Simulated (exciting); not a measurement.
# Electron–core-hole interaction in the Tl L₃ spectrum of TlCl

Aim: the Tl L₃ absorption edge of TlCl with the electron–hole interaction treated explicitly, and what each term of the kernel does.

Method: X-ray absorption, core-level Bethe-Salpeter equation, exchange and statically screened direct term, Tamm-Dancoff, all-electron LAPW+lo PBE, in exciting sodium.

The database entry behind the starting cell differs from later determinations by our own check (0.1 to 0.3 % short, probably kX units), so it need not match the best structure at ambient conditions.

## (1) The starting structure

Symmetry: Pm-3m, No. 221, cubic system. Conventional cell: a = 3.834 Å, b = 3.834 Å, c = 3.834 Å, α = 90.00°, β = 90.00°, γ = 90.00°. Nearest to Tl lie 8 Cl at 3.32 Å. Nearest to Cl lie 8 Tl at 3.32 Å. Farther neighbours and most contacts between anions are not listed.

Coordinates:

```xyz
2
Lattice="3.8340 0.0000 0.0000 0.0000 3.8340 0.0000 0.0000 0.0000 3.8340" Properties=species:S:1:pos:R:3 pbc="T T T"
Tl    0.0000    0.0000    0.0000
Cl    1.9170    1.9170    1.9170
```

Differences between curves are given as r.m.s. difference over r.m.s. height.

## (2) Ground state

The species files are the program's own, with muffin-tin radii set in the input.

input.xml reads:

```
<input>
  <title>TlCl</title>
  <structure speciespath="." autormt="false" epslat="1.0e-5">
    <crystal>
      <basevect>7.2452099605 0.0000000000 0.0000000000</basevect>
      <basevect>0.0000000000 7.2452099605 0.0000000000</basevect>
      <basevect>0.0000000000 0.0000000000 7.2452099605</basevect>
    </crystal>
    <species speciesfile="Tl.xml" rmt="2.300">
      <atom coord="0.0000000000 0.0000000000 0.0000000000"/>
    </species>
    <species speciesfile="Cl.xml" rmt="2.300">
      <atom coord="0.5000000000 0.5000000000 0.5000000000"/>
    </species>
  </structure>
  <groundstate do="fromscratch" xctype="GGA_PBE" ngridk="4 4 4" rgkmax="7" gmaxvr="14" nempty="8" swidth="0.001" maxscl="100" epsengy="1e-5"/>
</input>
```

The run is started by

```
$ OMP_NUM_THREADS=1 mpirun -n 2 exciting
```

Numbers of over 12 decimals in the logs are rounded to 6 here.

Log:

```text
EXCITING SODIUM started
********************************************************************************
* Ground-state run starting from atomic densities                              *
********************************************************************************
+ Starting initialization                                                      +
[... lattice and species ...]
 Spin treatment                             :    spin-unpolarised
 Number of Bravais lattice symmetries       :      48
[...]
+ Self-consistent loop stopped                                                 +
 STATE.OUT is written
********************************************************************************
* Groundstate module stopped                                                   *
********************************************************************************
 Total time spent (seconds)                 :        17.33
- CAUTION! Warnings have been written in file WARNING.OUT !                    -
| EXCITING SODIUM stopped                                                      =
[key lines of the parts left out:]
Total energy                               :    -20750.12100908
Fermi energy                               :         0.11974682
```

It took 18 s on 2 MPI ranks of Arm Neoverse V2, shared host.

The warnings file holds hints only, no warning.

The mesh shows a gap of 2.10 eV. Core levels (Dirac, from the valence top):

```csv
atom,level,energy (eV)
Tl,3s1/2,-3624.6
Tl,3p1/2,-3349.0
Tl,3p3/2,-2889.7
Tl,3d3/2,-2436.2
Tl,3d5/2,-2338.2
Tl,4s1/2,-804.9
Tl,4p1/2,-686.2
Tl,4p3/2,-574.5
Tl,4d3/2,-381.3
Tl,4d5/2,-360.4
Tl,4f5/2,-111.0
Tl,4f7/2,-106.4
Tl,5s1/2,-125.1
```

## (3) A richer basis for the empty states

Each species file gets more local orbitals, built from u and its energy derivative at 0.15 Ha and u at 0.9 Ha.

input.xml is that of step 2.

SPECIES.xml, added lines reads:

```
<lo l="L">  <!-- L = 0, 1, 2, and 3 from Cs on -->
  <wf matchingOrder="0" trialEnergy="0.1500" searchE="false"/>
  <wf matchingOrder="1" trialEnergy="0.1500" searchE="false"/>
  <wf matchingOrder="0" trialEnergy="0.9000" searchE="false"/>
</lo>
```

The run is started by

```
$ OMP_NUM_THREADS=1 mpirun -n 2 exciting
```

Log:

```text
EXCITING SODIUM started
********************************************************************************
* Ground-state run starting from atomic densities                              *
********************************************************************************
+ Starting initialization                                                      +
[... lattice and species ...]
 Spin treatment                             :    spin-unpolarised
 Number of Bravais lattice symmetries       :      48
[...]
+ Self-consistent loop stopped                                                 +
 STATE.OUT is written
********************************************************************************
* Groundstate module stopped                                                   *
********************************************************************************
 Total time spent (seconds)                 :        17.90
- CAUTION! Warnings have been written in file WARNING.OUT !                    -
| EXCITING SODIUM stopped                                                      =
[key lines of the parts left out:]
Total energy                               :    -20750.12140583
Fermi energy                               :         0.12000082
```

It took 20 s on 2 MPI ranks.

Against the first ground state the total energy moves by -5 meV an atom and the gap by -0.02 eV.

## (4) Screening, kernels and BSE for Tl atom 1

The absorber has 8 Cl at 3.32 Å (cubic, site symmetry m-3m).

Edit input.xml of step 3 so:

```diff
@@ -15,3 +15,19 @@
   </structure>
-  <groundstate do="fromscratch" xctype="GGA_PBE" ngridk="4 4 4" rgkmax="7" gmaxvr="14" nempty="8" swidth="0.001" maxscl="100" epsengy="1e-5"/>
+  <groundstate do="skip" xctype="GGA_PBE" ngridk="4 4 4" rgkmax="7" gmaxvr="14" nempty="8" swidth="0.001" maxscl="100" epsengy="1e-5"/>
+  <xs xstype="BSE" ngridk="4 4 4" ngridq="4 4 4" vkloff="0.097 0.273 0.493" rgkmax="7" nempty="25" gqmax="3" lmaxapwwf="5" lmaxemat="3" broad="0.10400" tevout="true">
+    <energywindow intv="459.924 461.541" points="439"/>
+    <screening screentype="full" nempty="45"/>
+    <BSE xas="true" xasspecies="1" xasatom="1" xasedge="L3" bsetype="singlet" nstlxas="1 21"/>
+    <qpointset>
+      <qpoint>0 0 0</qpoint>
+    </qpointset>
+    <plan>
+      <doonly task="xsgeneigvec"/>
+      <doonly task="writepmatxs"/>
+      <doonly task="scrgeneigvec"/>
+      <doonly task="scrwritepmat"/>
+      <doonly task="screen"/>
+      <doonly task="scrcoulint"/>
+    </plan>
+  </xs>
 </input>
```

input.xml for the exchange start (cutoff and plan only) reads:

```
  gqmax="2"
  <plan>
    <doonly task="exccoulint"/>
  </plan>
```

input.xml for the last start (plan only) reads:

```
  <plan>
    <doonly task="bse"/>
  </plan>
```

The run is started by

```
$ OMP_NUM_THREADS=1 mpirun -n 2 exciting
$ OMP_NUM_THREADS=1 mpirun -n 2 exciting
$ OMP_NUM_THREADS=2 exciting
```

Log:

```text
| EXCITING SODIUM started for task xsgeneigvec ( 301)                          =
One-shot GS runs for BSE calculations
One-shot GS runs for k+qmt/2 grids
Info(xsgeneigvec): Generating eigenvectors for Q-point      1
Info(xsgeneigvec): Generation of eigenvectors finished
| EXCITING SODIUM started for task writepmatxs ( 320)                          =
Info(writepmatxs): Momentum matrix elements finished
| EXCITING SODIUM started for task scrgeneigvec ( 401)                         =
One-shot GS runs for BSE calculations
One-shot GS runs for k+qmt/2 grids
[...]
Info(setup_bse_block): Setting up RR part of hamiltonian
Info(setup_bse_block): Singlet spin state
Info(bse): Diagonalizing RR Hamiltonian (TDA)
Info(bse): Invoking Lapack routine ZHEEVR
      5376 eigen solutions found in the interval:
         i1=       1 i2=    5376
Info(bse): Writing excition energies and oscillator strengths to text file.
Info(makespectrum_dist): Making spectrum using formula for coupling with time reversed AR basis.
Info(makespectrum_dist): Using formalism for vanishing momentum transfer.
Info(writederived): Writing quantities derived from the macroscopic dielectric function.
Info(bselauncher): Spectrum finished for iqmt=  1
Info(bselauncher): All done for BSE type singlet
```

Elapsed: 21 min, on 2 MPI ranks.

Wall time by task: xsgeneigvec 5.4 s, writepmatxs 12 s, scrgeneigvec 2.8 s, scrwritepmat 2.2 s, screen 74 s, scrcoulint 4.5 min, exccoulint 13 min, bse 1.8 min.

The Tl L₃ spectrum of Tl atom 1 (energy from the Kohn–Sham onset, core level to the lowest empty state found on the meshes used, 12527.18 eV; the ground-state mesh sets it, and the shifted mesh has its lowest transition 0.59 eV above it; Im ε scaled to the maximum of the singlet run; cut below the end of the band set):

```csv
E (eV),Im ε
-12.0,0.04
-11.5,0.04
-11.0,0.04
-10.5,0.04
-10.0,0.04
-9.5,0.05
-9.0,0.05
-8.5,0.05
-8.0,0.05
-7.5,0.06
-7.0,0.06
-6.5,0.07
-6.0,0.07
-5.5,0.08
-5.0,0.08
-4.5,0.09
-4.0,0.10
-3.5,0.11
-3.0,0.12
-2.5,0.13
-2.0,0.14
-1.5,0.16
-1.0,0.18
-0.5,0.20
0.0,0.23
0.5,0.26
1.0,0.28
1.5,0.31
2.0,0.34
2.5,0.38
3.0,0.41
3.5,0.45
4.0,0.49
4.5,0.55
5.0,0.61
5.5,0.67
6.0,0.74
6.5,0.81
7.0,0.88
7.5,0.93
8.0,0.97
8.5,1.00
9.0,1.00
9.5,0.98
10.0,0.96
10.5,0.93
11.0,0.89
11.5,0.86
12.0,0.84
12.5,0.82
13.0,0.81
13.5,0.80
14.0,0.79
14.5,0.78
15.0,0.77
15.5,0.76
16.0,0.74
16.5,0.72
17.0,0.71
17.5,0.69
18.0,0.68
18.5,0.66
19.0,0.65
19.5,0.63
20.0,0.61
20.5,0.59
```

Maxima (height): 8.8 eV (1.00).

The Hamiltonian has 5376 rows. The lowest groups of eigenvalues and the brightest ones, on the scale above (the program counts from the shifted mesh's onset, 0.59 eV higher). Core spinors bring spin-forbidden partners, so dark means forbidden by spin or by symmetry, and the shifted mesh splits states that symmetry would keep together:

```csv
energy (eV),states within 10 meV,relative strength
-0.674,8,2.5e-4
-0.637,4,dark
0.193,4,0.0060
0.228,8,0.0066
0.248,4,0.0057
0.344,4,0.0019
1.194,4,0.052
6.240,8,0.68
6.280,4,0.65
8.058,4,0.70
8.305,4,1.00
8.423,4,0.47
8.904,8,0.55
9.021,8,0.45
```

## (5) Independent particles

Edit input.xml of step 4 so:

```diff
@@ -19,3 +19,3 @@
     <screening screentype="full" nempty="45"/>
-    <BSE xas="true" xasspecies="1" xasatom="1" xasedge="L3" bsetype="singlet" nstlxas="1 21"/>
+    <BSE xas="true" xasspecies="1" xasatom="1" xasedge="L3" bsetype="IP" nstlxas="1 21"/>
     <qpointset>
@@ -24,8 +24,3 @@
     <plan>
-      <doonly task="xsgeneigvec"/>
-      <doonly task="writepmatxs"/>
-      <doonly task="scrgeneigvec"/>
-      <doonly task="scrwritepmat"/>
-      <doonly task="screen"/>
-      <doonly task="scrcoulint"/>
+      <doonly task="bse"/>
     </plan>
```

The run is started by

```
$ OMP_NUM_THREADS=2 exciting
```

Log:

```text
| EXCITING SODIUM started for task bse ( 445)                                  =
Info(bselauncher): Init time:    1.187100
Info(bselauncher): Setting up and diagonalizing BSE Hamiltonian.
Info(bselauncher): Using momentum transfer vectors from list :   1 to  1
Info(bselauncher): Distributing qmt-points over   1 processes.
Info(bselauncher): BSE type: IP
Info(bselauncher): Momentum transfer list index: iqmt=  1
Info(bselauncher): Momentum transfer: vqmtl=   0.000   0.000   0.000
Info(bse): Inspecting occupations...
Info(setranges_modxs): Number of non-reduced k-points:       64
[...]
highest unoccupied state:  34
  Opening gap with a scissor of:      0.000/H      0.000/eV
Info(select_transitions): Number of participating transitions:    5376
Info(bse): Selecting transitions...
Info(bse):bsegap (eV): 12527.769236
Info(bse): IP requested, nothing much to do
Info(bse): Writing excition energies and oscillator strengths to text file.
Info(makespectrum_dist): Making spectrum using formula for coupling with time reversed AR basis.
Info(makespectrum_dist): Using formalism for vanishing momentum transfer.
Info(writederived): Writing quantities derived from the macroscopic dielectric function.
Info(bselauncher): Spectrum finished for iqmt=  1
Info(bselauncher): All done for BSE type IP
```

Wall time 3 s (2 threads).

Maxima (height): 16.2 eV (0.87). Against the singlet run the r.m.s. difference is 29 %. Moving the earlier curve by +3.4 eV leaves 10 %. The highest maximum lies at 16.2 eV (0.87), against 8.8 eV (1.00).

## (6) Exchange alone

Edit input.xml of step 5 so:

```diff
@@ -19,3 +19,3 @@
     <screening screentype="full" nempty="45"/>
-    <BSE xas="true" xasspecies="1" xasatom="1" xasedge="L3" bsetype="IP" nstlxas="1 21"/>
+    <BSE xas="true" xasspecies="1" xasatom="1" xasedge="L3" bsetype="RPA" nstlxas="1 21"/>
     <qpointset>
```

The run is started by

```
$ OMP_NUM_THREADS=2 exciting
```

Log:

```text
| EXCITING SODIUM started for task bse ( 445)                                  =
Info(bselauncher): Init time:    1.188043
Info(bselauncher): Setting up and diagonalizing BSE Hamiltonian.
Info(bselauncher): Using momentum transfer vectors from list :   1 to  1
Info(bselauncher): Distributing qmt-points over   1 processes.
Info(bselauncher): BSE type: RPA
Info(bselauncher): Momentum transfer list index: iqmt=  1
Info(bselauncher): Momentum transfer: vqmtl=   0.000   0.000   0.000
Info(bse): Inspecting occupations...
Info(setranges_modxs): Number of non-reduced k-points:       64
[...]
Info(setup_bse_block): Setting up RR part of hamiltonian
Info(setup_bse_block): Using RPA approximation
Info(bse): Diagonalizing RR Hamiltonian (TDA)
Info(bse): Invoking Lapack routine ZHEEVR
      5376 eigen solutions found in the interval:
         i1=       1 i2=    5376
Info(bse): Writing excition energies and oscillator strengths to text file.
Info(makespectrum_dist): Making spectrum using formula for coupling with time reversed AR basis.
Info(makespectrum_dist): Using formalism for vanishing momentum transfer.
Info(writederived): Writing quantities derived from the macroscopic dielectric function.
Info(bselauncher): Spectrum finished for iqmt=  1
Info(bselauncher): All done for BSE type RPA
```

It took 1.8 min on 2 threads.

Maxima (height): 16.2 eV (0.87). The spectrum is that of the independent-particle run within 1 %.

## (7) Local-field cutoff

Changed against the first singlet run: cutoff of the screened term (bohr⁻¹) from 3 to 2.

Edit input.xml of step 6 so:

```diff
@@ -16,6 +16,6 @@
   <groundstate do="skip" xctype="GGA_PBE" ngridk="4 4 4" rgkmax="7" gmaxvr="14" nempty="8" swidth="0.001" maxscl="100" epsengy="1e-5"/>
-  <xs xstype="BSE" ngridk="4 4 4" ngridq="4 4 4" vkloff="0.097 0.273 0.493" rgkmax="7" nempty="25" gqmax="3" lmaxapwwf="5" lmaxemat="3" broad="0.10400" tevout="true">
+  <xs xstype="BSE" ngridk="4 4 4" ngridq="4 4 4" vkloff="0.097 0.273 0.493" rgkmax="7" nempty="25" gqmax="2" lmaxapwwf="5" lmaxemat="3" broad="0.10400" tevout="true">
     <energywindow intv="459.924 461.541" points="439"/>
     <screening screentype="full" nempty="45"/>
-    <BSE xas="true" xasspecies="1" xasatom="1" xasedge="L3" bsetype="RPA" nstlxas="1 21"/>
+    <BSE xas="true" xasspecies="1" xasatom="1" xasedge="L3" bsetype="singlet" nstlxas="1 21"/>
     <qpointset>
@@ -24,3 +24,6 @@
     <plan>
-      <doonly task="bse"/>
+      <doonly task="xsgeneigvec"/>
+      <doonly task="screen"/>
+      <doonly task="scrcoulint"/>
+      <doonly task="exccoulint"/>
     </plan>
```

input.xml for the last start (plan only) reads:

```
  <plan>
    <doonly task="bse"/>
  </plan>
```

The run is started by

```
$ OMP_NUM_THREADS=1 mpirun -n 2 exciting
$ OMP_NUM_THREADS=2 exciting
```

Log:

```text
| EXCITING SODIUM started for task xsgeneigvec ( 301)                          =
One-shot GS runs for BSE calculations
One-shot GS runs for k+qmt/2 grids
Info(xsgeneigvec): Generating eigenvectors for Q-point      1
Info(xsgeneigvec): Generation of eigenvectors finished
| EXCITING SODIUM started for task screen ( 430)                               =
Info(screenlauncher): Calculating screening for unshifted q-grid.
Info(screenlauncher): Number of q points:      10
Info(screenlauncher): lowest (partially)  unoccupied state:     14
Info(screenlauncher): highest (partially) occupied state  :     13
Info(screenlauncher): number of occupied states considered:   13
Info(screenlauncher): number of unoccupied states considered:   46
Info(screenlauncher): Starting loop over q-points
Info(screenlauncher): Screening for unshifted q-grid finished
Info(screenlauncher): Screening finished
| EXCITING SODIUM started for task scrcoulint ( 440)                           =
Info(scrcoulintlauncher): Setting up screened Coulomb interaction matrix W.
Info(scrcoulintlauncher): Using momentum transfer vectors from list :   1 to  1
Info(scrcoulintlauncher): Calculating screened Coulomb interaction matrix W
Info(scrcoulintlauncher): Momentum transfer list index: iqmt=  1
Info(scrcoulintlauncher): Momentum transfer: vqmtl=   0.000   0.000   0.000
Info(scrcoulintlauncher): Calculating RR block of W
Info(scrcoulint): Inspecting occupations...
Info(setranges_modxs): Number of non-reduced k-points:       64
Info(setranges_modxs): Number of states considered:       39
Info(setranges_modxs): Number of (partially) occupied states:       62
Info(setranges_modxs): Highest (partially) occupied states:       13
Info(setranges_modxs): Number of (partially) unoccupied states:       26
Info(setranges_modxs): Lowest (partially) unoccupied states:       14
Info(scrcoulint): Selecting transitions...
Info(select_transitions): Inspecting transitions in the  band interval:
  lowest occupied state:   7
  highest occupied state:  10
  lowest unoccupied state:  14
  highest unoccupied state:  34
  Opening gap with a scissor of:      0.000/H      0.000/eV
Info(select_transitions): Number of participating transitions:    5376
Info(scrcoulint): Size of file SCCLI will be about     0.218697 GB
Info(scrcoulint): Using q-grid
Info(scrcoulint): Number of reduced q-points:     10
Info(scrcoulint): Number of non-reduced q-points:     64
Info(scrcoulint): Calculating W(G1,G2,qr) fourier coefficients
Info(scrcoulint): Calculating W matrix elements
Info(scrcoulintlauncher): Screened coulomb interaction finished for iqmt=   1
| EXCITING SODIUM started for task exccoulint ( 441)                           =
Info(exccoulintlauncher): Setting up exchange interaction matrix V.
Info(exccoulintlauncher): Using momentum transfer vectors from list :   1 to  1
Info(exccoulintlauncher):Calculating exchange interaction matrix V
Info(exccoulintlauncher): Momentum transfer list index: iqmt=  1
Info(exccoulintlauncher): Momentum transfer: vqmtl=   0.000   0.000   0.000
Info(exccoulintlauncher): Calculating RR block of V
Info(exccoulint): Inspecting occupations...
Info(setranges_modxs): Number of non-reduced k-points:       64
Info(setranges_modxs): Number of states considered:       39
Info(setranges_modxs): Number of (partially) occupied states:       62
Info(setranges_modxs): Highest (partially) occupied states:       13
Info(setranges_modxs): Number of (partially) unoccupied states:       26
Info(setranges_modxs): Lowest (partially) unoccupied states:       14
Info(exccoulint): Selecting transitions...
Info(select_transitions): Inspecting transitions in the  band interval:
  lowest occupied state:   7
  highest occupied state:  10
  lowest unoccupied state:  14
  highest unoccupied state:  34
  Opening gap with a scissor of:      0.000/H      0.000/eV
Info(select_transitions): Number of participating transitions:    5376
Info(exccoulint): Size of file EXCLI will be about     0.218697 GB
Info(exccoulint): Generating plane wave matrix elements for momentum transfer iqmt=   1
  Timing (in seconds)	   :     792.408
Info(exccoulint): Generating V matrix elements
Info(exccoulint): Zeroing Coulomb potential at G+qmt index:  1
Info(exccoulintlauncher): Exchange interaction finished for iqmt=   1
| EXCITING SODIUM started for task bse ( 445)                                  =
Info(bselauncher): Init time:    1.186876
Info(bselauncher): Setting up and diagonalizing BSE Hamiltonian.
Info(bselauncher): Using momentum transfer vectors from list :   1 to  1
Info(bselauncher): Distributing qmt-points over   1 processes.
Info(bselauncher): BSE type: singlet
Info(bselauncher): Momentum transfer list index: iqmt=  1
Info(bselauncher): Momentum transfer: vqmtl=   0.000   0.000   0.000
Info(bse): Inspecting occupations...
Info(setranges_modxs): Number of non-reduced k-points:       64
Info(setranges_modxs): Number of states considered:       39
Info(setranges_modxs): Number of (partially) occupied states:       62
Info(setranges_modxs): Highest (partially) occupied states:       13
Info(setranges_modxs): Number of (partially) unoccupied states:       26
Info(setranges_modxs): Lowest (partially) unoccupied states:       14
Info(select_transitions): Inspecting transitions in the  band interval:
  lowest occupied state:   7
  highest occupied state:  10
  lowest unoccupied state:  14
  highest unoccupied state:  34
  Opening gap with a scissor of:      0.000/H      0.000/eV
Info(select_transitions): Number of participating transitions:    5376
Info(bse): Selecting transitions...
```

Wall time 18 min (2 MPI ranks).

The run was cut off at its time limit.

(Part 1 of 2 ends here.)

[Banner, clock and machine lines of the logs are left out without a mark of their own.]

[Logs are printed without paths, hosts, clocks, repeated set-up lines and the standing remarks that a program may print on its own settings, such as how far it seeks lower states.]

[Hosts, paths, dates, database ids (printed as entryN), source tags and the programs' standing remarks are cut or masked in the printed files.]
